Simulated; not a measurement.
# NaGaSi2O6 (C2/c): V_Na, q = +1, part 2 of 3

Wanted: the geometry of V_Na at charge +1 in NaGaSi2O6 (C2/c), and the states that it brings. We take a cell of 40 host atoms with 1 Na taken out.

Plane-wave PAW DFT, PBEsol; relaxation and single points of a defect supercell at fixed charge in a uniform background.

So far. Step 2 (Relaxation, PBEsol): After 60 cycles the residual stands at 0.37, against 0.13 at cycle 31 and a least value of 0.13. The cap of 60 cycles in the input ended the loop.

## 3. Geometry

Level of this step: plane-wave PAW DFT, PBEsol; relaxation of all atoms of a defect supercell at fixed charge in a uniform background; PAW set soft_1.

The atoms start from small random displacements, which break the site symmetry. Forces are taken at the zone centre alone. The cell holds 1 electron fewer than the neutral one, with a uniform background that keeps it neutral on the whole. The moment is locked at 2 μB to get this spin state; other moments, where tried, are runs of their own.

Run again with a Fermi–Dirac width of 0.01 eV in place of fixed occupations.

qp1_M2.relax_smeared/input.yaml reads:

```yaml
crystal:
  lattice:
    - [4.79943929, -4.35896813, 0.00807315]
    - [4.79943929, 4.35896813, 0.00807315]
    - [-3.23626607, 0.0, 10.07128262]
  atoms:
    - { symbol: Na, position: [0.30018337, 0.69981663, 0.125] }
    - { symbol: Na, position: [0.69981663, 0.30018337, 0.375] }
    - { symbol: Ga, position: [0.90211284, 0.09788716, 0.125] }
    - { symbol: Ga, position: [0.09788716, 0.90211284, 0.375] }
    - { symbol: Si, position: [0.19917918, 0.38228882, 0.3652136] }
    - { symbol: Si, position: [0.80082082, 0.61771118, 0.1347864] }
    - { symbol: Si, position: [0.61771118, 0.80082082, 0.3847864] }
    - { symbol: Si, position: [0.38228882, 0.19917918, 0.1152136] }
    - { symbol: O, position: [0.63681277, 0.6568296, 0.49683284] }
    - { symbol: O, position: [0.3431704, 0.36318723, 0.25316716] }
    - { symbol: O, position: [0.36318723, 0.3431704, 0.00316716] }
    - { symbol: O, position: [0.6568296, 0.63681277, 0.24683284] }
    - { symbol: O, position: [0.38170265, 0.90166666, 0.34878119] }
    - { symbol: O, position: [0.09833334, 0.61829735, 0.40121881] }
    - { symbol: O, position: [0.61829735, 0.09833334, 0.15121881] }
    - { symbol: O, position: [0.90166666, 0.38170265, 0.09878119] }
    - { symbol: O, position: [0.96745061, 0.81010231, 0.18320698] }
    - { symbol: O, position: [0.18989769, 0.03254939, 0.06679302] }
    - { symbol: O, position: [0.03254939, 0.18989769, 0.31679302] }
    - { symbol: O, position: [0.81010231, 0.96745061, 0.43320698] }
    - { symbol: Na, position: [0.69981663, 0.30018337, 0.875] }
    - { symbol: Ga, position: [0.90211284, 0.09788716, 0.625] }
    - { symbol: Ga, position: [0.09788716, 0.90211284, 0.875] }
    - { symbol: Si, position: [0.19917918, 0.38228882, 0.8652136] }
    - { symbol: Si, position: [0.80082082, 0.61771118, 0.6347864] }
    - { symbol: Si, position: [0.61771118, 0.80082082, 0.8847864] }
    - { symbol: Si, position: [0.38228882, 0.19917918, 0.6152136] }
    - { symbol: O, position: [0.63681277, 0.6568296, 0.99683284] }
    - { symbol: O, position: [0.3431704, 0.36318723, 0.75316716] }
    - { symbol: O, position: [0.36318723, 0.3431704, 0.50316716] }
    - { symbol: O, position: [0.6568296, 0.63681277, 0.74683284] }
    - { symbol: O, position: [0.38170265, 0.90166666, 0.84878119] }
    - { symbol: O, position: [0.09833334, 0.61829735, 0.90121881] }
    - { symbol: O, position: [0.61829735, 0.09833334, 0.65121881] }
    - { symbol: O, position: [0.90166666, 0.38170265, 0.59878119] }
    - { symbol: O, position: [0.96745061, 0.81010231, 0.68320698] }
    - { symbol: O, position: [0.18989769, 0.03254939, 0.56679302] }
    - { symbol: O, position: [0.03254939, 0.18989769, 0.81679302] }
    - { symbol: O, position: [0.81010231, 0.96745061, 0.93320698] }
  host:
    repeats: [1, 1, 2]
    atoms:
      - { symbol: Na, position: [0.30018337, 0.69981663, 0.25] }
      - { symbol: Na, position: [0.69981663, 0.30018337, 0.75] }
      # ... 18 more atoms of the perfect host
total_charge: 1
basis:
  ecutwfc: 420
  xc_grid: 2
hamiltonian:
  xc: pbesol
  pseudopotentials: { kind: paw, paw: { folder: soft_1 }, xc_functional: pbe }
kpoints:
  mp_grid: { grid: [1, 1, 1] }
magnetization:
  spin_polarized: true
  initial_magnetization: 2
  spin_locking: { lock_magnetization: hard }
scf:
  occupations: { method: fermi_dirac, width: 0.01 }
  max_iter: 60
output:
  forces: true
  charged_corrections:
    epsilon: [3.09, 3.09, 3.12]
    static_epsilon: [[8.29, 0.0, -0.27], [0.0, 7.97, 0.0], [-0.27, 0.0, 8.09]]
    defect_position: [0.300183, 0.699817, 0.625]
relax:
  f_tol: 0.02
  max_steps: 80
  random_displacement: { seed: 9092 }
checkpoint:
  write: "../qp1_M2.relax_smeared.run"
  compress: false
  write_wavefunctions: true
  write_every: 100000
```

The run is started by

```console
$ dft run input.yaml --threads 4 --pin off --max-ram 15073MiB --backend cpu --events-out ev --progress --plain --runs-dir out
```

Numbers of over 12 decimals in the logs are rounded to 6 here.

What it wrote:

```text
[...]
Crystal: 39 atoms, lattice volume = 421.622 Å³
Basis set: ecut = 420 eV, 8229 PW (Γ), exchange–correlation on 90×90×144 points (8 copies of the dense FFT grid, shifted against one another)
Bands: 167, of which v1, the nominal top of the filled ones, is band 127 counted from 1 (126 counted from 0)
Symmetry: 1 space group operations
k-points: 1
[...]
Starting moments: Σ|m| = 2 μB on 39 of 39 sites
[...]
SCF iter   1: F=—  HF=-37890.264671 eV  |F-HF|=—  |Δ(HF+E_count)|=         —  Δρ=7.16e-2 (↑6.26e-2 ↓7.16e-2)  dr2=6.32e1  dr2_m=9.97e-1  M=2.000 μB ∫|m|=2.067 μB  β_m=0.30  ethr=3.10e-3  ⟨swp⟩=6.0  Hψ=1440  notcnv=0  defer=10
[...]
SCF iter  24: F=-37869.451813 eV  HF=-37869.451813 eV  |F-HF|=2.96e-7  |Δ(HF+E_count)|=   1.37e-7  Δρ=1.03e-5 (↑3.40e-6 ↓1.03e-5)  dr2=6.80e-7  dr2_m=9.95e-8  M=2.000 μB ∫|m|=2.184 μB  ethr=1.37e-9  ⟨swp⟩=2.0  Hψ=592  notcnv=0
SCF 1 converged in 24 iterations: F = -37869.451813 eV  dr2 = 6.80e-7
[...]
relax step   1: F+E_penalty+E_count = -37869.45181260 eV  Δ(F+E_penalty+E_count) = +0.000e0 eV  max|allowed force component| = 5.227e0 eV/Å  Δτ_max = 0.0000 Å  (24 SCF iters, dr2 threshold 1.00e-5 eV, accepted)
[... the SCF cycles and remarks between the steps are left out from here to the last step ...]
relax step   2: F+E_penalty+E_count = -37870.89514670 eV  Δ(F+E_penalty+E_count) = -1.443e0 eV  max|allowed force component| = 2.944e0 eV/Å  Δτ_max = 0.0602 Å  (14 SCF iters, dr2 threshold 1.00e-4 eV, accepted)
relax step   3: F+E_penalty+E_count = -37871.97840641 eV  Δ(F+E_penalty+E_count) = -1.083e0 eV  max|allowed force component| = 4.064e-1 eV/Å  Δτ_max = 0.1750 Å  (14 SCF iters, dr2 threshold 1.00e-4 eV, accepted)
relax step   4: F+E_penalty+E_count = -37872.03543009 eV  Δ(F+E_penalty+E_count) = -5.702e-2 eV  max|allowed force component| = 3.108e-1 eV/Å  Δτ_max = 0.0894 Å  (13 SCF iters, dr2 threshold 1.03e-5 eV, accepted)
relax step   5: F+E_penalty+E_count = -37872.05939125 eV  Δ(F+E_penalty+E_count) = -2.396e-2 eV  max|allowed force component| = 5.898e-2 eV/Å  Δτ_max = 0.0555 Å  (12 SCF iters, dr2 threshold 6.04e-6 eV, accepted)
relax step   6: F+E_penalty+E_count = -37872.06090416 eV  Δ(F+E_penalty+E_count) = -1.513e-3 eV  max|allowed force component| = 2.063e-2 eV/Å  Δτ_max = 0.0126 Å  (13 SCF iters, accepted)
SCF iter   1: F=—  HF=-37872.061141 eV  |F-HF|=—  |Δ(HF+E_count)|=         —  Δρ=3.94e-4 (↑2.63e-4 ↓3.94e-4)  dr2=9.58e-4  dr2_m=7.75e-5  M=2.000 μB ∫|m|=2.206 μB  β_m=0.30  ethr=8.21e-6  ⟨swp⟩=4.0  Hψ=684  notcnv=0  defer=70
[...]
SCF iter  11: F=-37872.061087 eV  HF=-37872.061087 eV  |F-HF|=2.74e-9  |Δ(HF+E_count)|=   8.89e-9  Δρ=1.24e-6 (↑5.65e-7 ↓1.24e-6)  dr2=1.46e-8  dr2_m=1.19e-9  M=2.000 μB ∫|m|=2.206 μB  ethr=3.46e-11  ⟨swp⟩=2.0  Hψ=803  notcnv=0
SCF 7 converged in 11 iterations: F = -37872.061087 eV  dr2 = 1.46e-8
relax step   7: F+E_penalty+E_count = -37872.06108748 eV  Δ(F+E_penalty+E_count) = -1.833e-4 eV  max|allowed force component| = 7.424e-3 eV/Å  Δτ_max = 0.0051 Å  (11 SCF iters, accepted)
NSCF: frozen V_eff on 1 k-points
the band table was solved once a step of the walk had ended and its energy, with any forces and stress, was formed, with the checks that follow a solve (1586 applications of the Hamiltonian). They found nothing against the state; [...]
SCF converged after 11 iterations
Stability checked in part: among states of this total moment the steps that led to this state did not find it unstable. No probe was made; neither looks for a lower state of another moment (fixed_total_moment; see scf.lower_state_search)
Magnetization: 2.0000 μB (128.0000 up, 126.0000 down)
Absolute magnetization: 2.2054 μB (∫|ρ↑−ρ↓|, with the PAW one-centre terms)
[...]
Per-site moments (μB) at R_I (Å): [(-1.0822726723521446e-5, 0.979861), (-9.790759047640167e-5, 0.977912), (0.00153232, 0.791317), [... 36 left out ...]
Free energy (F): -37872.061087 eV
[...]
Internal energy: -37872.057601 eV  (E = F + TS)
E sigma→0 (E₀):  -37872.059344 eV
Entropy (-TS):   -0.003487 eV (-0.089 meV/atom)
Fermi energy:    5.076708 (↑ 7.325506, ↓ 5.076708) eV
[...]
--- Forces (eV/Å), atoms counted from 1 ---
  atom   1  Na    -0.00018508    -0.00109617    -0.00007921
  atom   2  Na    -0.00228666    -0.00056969    -0.00057840
  atom   3  Ga     0.00039000    -0.00338216     0.00299735
  atom   4  Ga     0.00156605     0.00232001    -0.00482252
  atom   5  Si    -0.00077904     0.00027547    -0.00742386
  atom   6  Si     0.00380958     0.00172589     0.00073431
  atom   7  Si     0.00344554    -0.00261091    -0.00011891
  atom   8  Si    -0.00229903     0.00324452     0.00080677
  atom   9  O     -0.00031030    -0.00234617     0.00501571
  atom  10  O     -0.00028821     0.00003978     0.00121950
  atom  11  O      0.00102597     0.00113412    -0.00310496
  atom  12  O     -0.00058349     0.00048157     0.00156325
  atom  13  O     -0.00035824     0.00059484    -0.00058166
  atom  14  O     -0.00231434    -0.00114672     0.00300657
  atom  15  O      0.00198320     0.00181382     0.00028338
  atom  16  O     -0.00186782     0.00076433    -0.00273672
  atom  17  O     -0.00116740    -0.00007772     0.00146045
  atom  18  O      0.00085675    -0.00020724    -0.00182194
  atom  19  O      0.00067605    -0.00127613     0.00149568
  atom  20  O     -0.00026712    -0.00096166     0.00294394
  atom  21  Na     0.00423722    -0.00050342     0.00197902
  atom  22  Ga    -0.00008913     0.00330284    -0.00002387
  atom  23  Ga    -0.00087641     0.00152903     0.00185958
  atom  24  Si    -0.00400403    -0.00193051    -0.00019601
  atom  25  Si     0.00378284     0.00306928     0.00308608
  atom  26  Si    -0.00201277    -0.00073839     0.00615178
  atom  27  Si    -0.00325301     0.00129645    -0.00330054
  atom  28  O     -0.00063293    -0.00000994    -0.00092461
  atom  29  O     -0.00096846    -0.00142458    -0.00409127
  atom  30  O      0.00163860     0.00029641     0.00320173
  atom  31  O      0.00053774    -0.00024641    -0.00276815
  atom  32  O      0.00233313    -0.00071667    -0.00365505
  atom  33  O     -0.00076102     0.00038221    -0.00035193
  atom  34  O      0.00133011    -0.00184579     0.00209900
  atom  35  O     -0.00272715    -0.00199568    -0.00069474
  atom  36  O     -0.00232142     0.00143894    -0.00342463
  atom  37  O      0.00306573     0.00098581     0.00487931
  atom  38  O      0.00015888    -0.00038961    -0.00171695
  atom  39  O     -0.00050883    -0.00117244    -0.00235097
  max |Σ_I F_I| component: 4.73e-5 eV/Å
--- Charged-cell corrections in eV (Makov–Payne, q = +1.000 e, ε = [[8.290, 0.000, -0.270], [0.000, 7.970, 0.000], [-0.270, 0.000, 8.090]]) ---
  F (periodic)     = -37872.061087  (uncorrected; the corrections below are reported, never added to it)
  E_corr1          = +0.311193  (monopole, q²α_M/2ε̄L, of the cell on which ε is isotropic)
  F Makov-Payne    = -37871.749895  (F + E_corr1; no measured alignment; for a localised charge, not one spread in a band: unchecked)
  no potential alignment in this run, which stands beside a crystal: run the host's input off dft write-host-input, and read the two finished runs by dft place-levels (neither reads a slab, a wire or a sheet, whose cell leaves a vacuum)
--- Band table (eV) ---
[...]
--- Relaxed structure (7 steps of the walk, 7 accepted, 0 SCFs on fresh bases) ---
  F+E_penalty+E_count = -37872.06108748 eV   max|allowed force component| = 7.424e-3 eV/Å
  atoms:
    - { symbol: Na, position: [0.302736, 0.698534, 0.124344] }
    - { symbol: Na, position: [0.702842, 0.297877, 0.374440] }
    - { symbol: Ga, position: [0.906164, 0.095082, 0.124319] }
    - { symbol: Ga, position: [0.102251, 0.903465, 0.376825] }
    - { symbol: Si, position: [0.202690, 0.379136, 0.361711] }
    - { symbol: Si, position: [0.805416, 0.616677, 0.137047] }
    - { symbol: Si, position: [0.621691, 0.800807, 0.385870] }
    - { symbol: Si, position: [0.384647, 0.195814, 0.111618] }
    - { symbol: O, position: [0.645192, 0.651710, 0.494586] }
    - { symbol: O, position: [0.347521, 0.359244, 0.250397] }
    - { symbol: O, position: [0.362759, 0.344449, 0.001982] }
    - { symbol: O, position: [0.656780, 0.638609, 0.246684] }
    - { symbol: O, position: [0.384977, 0.901097, 0.350811] }
    - { symbol: O, position: [0.090128, 0.612807, 0.388239] }
    - { symbol: O, position: [0.621114, 0.096510, 0.147817] }
    - { symbol: O, position: [0.904684, 0.380185, 0.100902] }
    - { symbol: O, position: [0.971755, 0.809564, 0.184609] }
    - { symbol: O, position: [0.191707, 0.029543, 0.064059] }
    - { symbol: O, position: [0.036111, 0.186912, 0.314620] }
    - { symbol: O, position: [0.814196, 0.966869, 0.433475] }
    - { symbol: Na, position: [0.703347, 0.298354, 0.874190] }
    - { symbol: Ga, position: [0.913728, 0.087599, 0.624331] }
    - { symbol: Ga, position: [0.097842, 0.899044, 0.871857] }
    - { symbol: Si, position: [0.200554, 0.379610, 0.862811] }
    - { symbol: Si, position: [0.796282, 0.621109, 0.636443] }
    - { symbol: Si, position: [0.622169, 0.798603, 0.886928] }
    - { symbol: Si, position: [0.380180, 0.205038, 0.612207] }
    - { symbol: O, position: [0.642071, 0.653766, 0.998241] }
    - { symbol: O, position: [0.349623, 0.356108, 0.754074] }
    - { symbol: O, position: [0.364689, 0.347251, 0.500068] }
    - { symbol: O, position: [0.654037, 0.636585, 0.748572] }
    - { symbol: O, position: [0.388508, 0.911183, 0.860446] }
    - { symbol: O, position: [0.100304, 0.616336, 0.897896] }
    - { symbol: O, position: [0.620633, 0.106989, 0.642545] }
    - { symbol: O, position: [0.894365, 0.380679, 0.606068] }
    - { symbol: O, position: [0.961322, 0.813663, 0.685485] }
    - { symbol: O, position: [0.187649, 0.039969, 0.563183] }
    - { symbol: O, position: [0.034457, 0.187124, 0.815182] }
    - { symbol: O, position: [0.814390, 0.965177, 0.934033] }
```

Wall time 39 s (4 threads of Arm Neoverse V1, shared host); peak memory 0.76 GiB; 2.5 min of CPU time.

Relaxation path:

```tsv
step	energy less that of the first step (eV)	largest force component (eV/Å)
1	0.0000	5.2269
2	-1.4433	2.9440
3	-2.5266	0.4064
4	-2.5836	0.3108
5	-2.6076	0.0590
6	-2.6091	0.0206
7	-2.6093	0.0074
```

The atoms that moved most (Å, from the sites as typed, ahead of the random displacement, the mean shift of all atoms taken out):

```tsv
atom	dx	dy	dz	length
O32	0.032	0.024	0.124	0.131
O14	-0.032	0.024	-0.124	0.131
O34	0.072	0.040	-0.081	0.116
O35	-0.072	0.040	0.080	0.115
Ga22	0.000	-0.083	0.000	0.083
O36	-0.028	0.055	0.030	0.068
O37	0.028	0.055	-0.030	0.068
Si27	0.019	0.047	-0.024	0.056
```

Final coordinates:

```xyz
39
Lattice="4.7994 -4.3590 0.0081 4.7994 4.3590 0.0081 -3.2363 0.0000 10.0713" Properties=species:S:1:pos:R:3 pbc="T T T"
Na    4.4031    1.7253    1.2604
Na    3.5911   -1.7652    3.7792
Ga    4.4031   -3.5355    1.2601
Ga    3.6074    3.4925    3.8032
Si    1.6218    0.7691    3.6476
Si    6.3817   -0.8227    1.3917
Si    5.5784    0.7808    3.8977
Si    2.4247   -0.8231    1.1288
O     4.6238    0.0284    4.9916
O     2.5817    0.0511    2.5275
O     3.3878   -0.0798    0.0257
O     5.4188   -0.0792    2.4949
O     5.0371    2.2498    3.5435
O     2.1172    2.2783    3.9157
O     2.9658   -2.2867    1.4945
O     5.8401   -2.2863    1.0266
O     7.9519   -0.7070    1.8736
O     0.8546   -0.7069    0.6469
O     0.0522    0.6573    3.1704
O     7.1453    0.6655    4.3800
Na    1.9785   -1.7653    8.8123
Ga    2.7853   -3.6011    6.2959
Ga    1.9629    3.4924    8.7888
Si   -0.0078    0.7805    8.6943
Si    4.7430   -0.7636    6.4212
Si    3.9486    0.7691    8.9440
Si    0.8275   -0.7634    6.1704
O     2.9887    0.0510   10.0640
O     0.9467    0.0283    7.6002
O     1.7986   -0.0760    5.0421
O     3.7717   -0.0761    7.5495
O     3.4532    2.2783    8.6763
O     0.5336    2.2494    9.0487
O     1.4127   -2.2390    6.4771
O     4.1581   -2.2391    6.1142
O     6.3005   -0.6436    6.9180
O    -0.7302   -0.6437    5.6738
O    -1.5747    0.6655    8.2117
O     5.5181    0.6573    9.4213
```

The largest force component ends at 0.0074 eV/Å, within the tolerance of 0.02 eV/Å. The energy fell by 2.61 eV, counted from the randomly displaced start.

The atoms nearest to the centre after the run:

```tsv
atom	distance (Å)
O31	2.419
O30	2.419
O36	2.427
O37	2.439
O32	2.526
O14	2.534
O29	2.823
O9	2.840
```

(Continued in part 3 of 3.)

[Logs are printed without paths, hosts, clocks, repeated set-up lines and the standing remarks that a program may print on its own settings, such as how far it seeks lower states.]

[Hosts, paths, dates, database ids (printed as entryN), source tags and the programs' standing remarks are cut or masked in the printed files.]

[A defect's name tells the site on which it was built; relaxed atoms can leave that site.]

[For some hosts the program warned that the k-mesh of the response run may be too coarse for force constants and the static dielectric constant; such warnings are not shown here.]
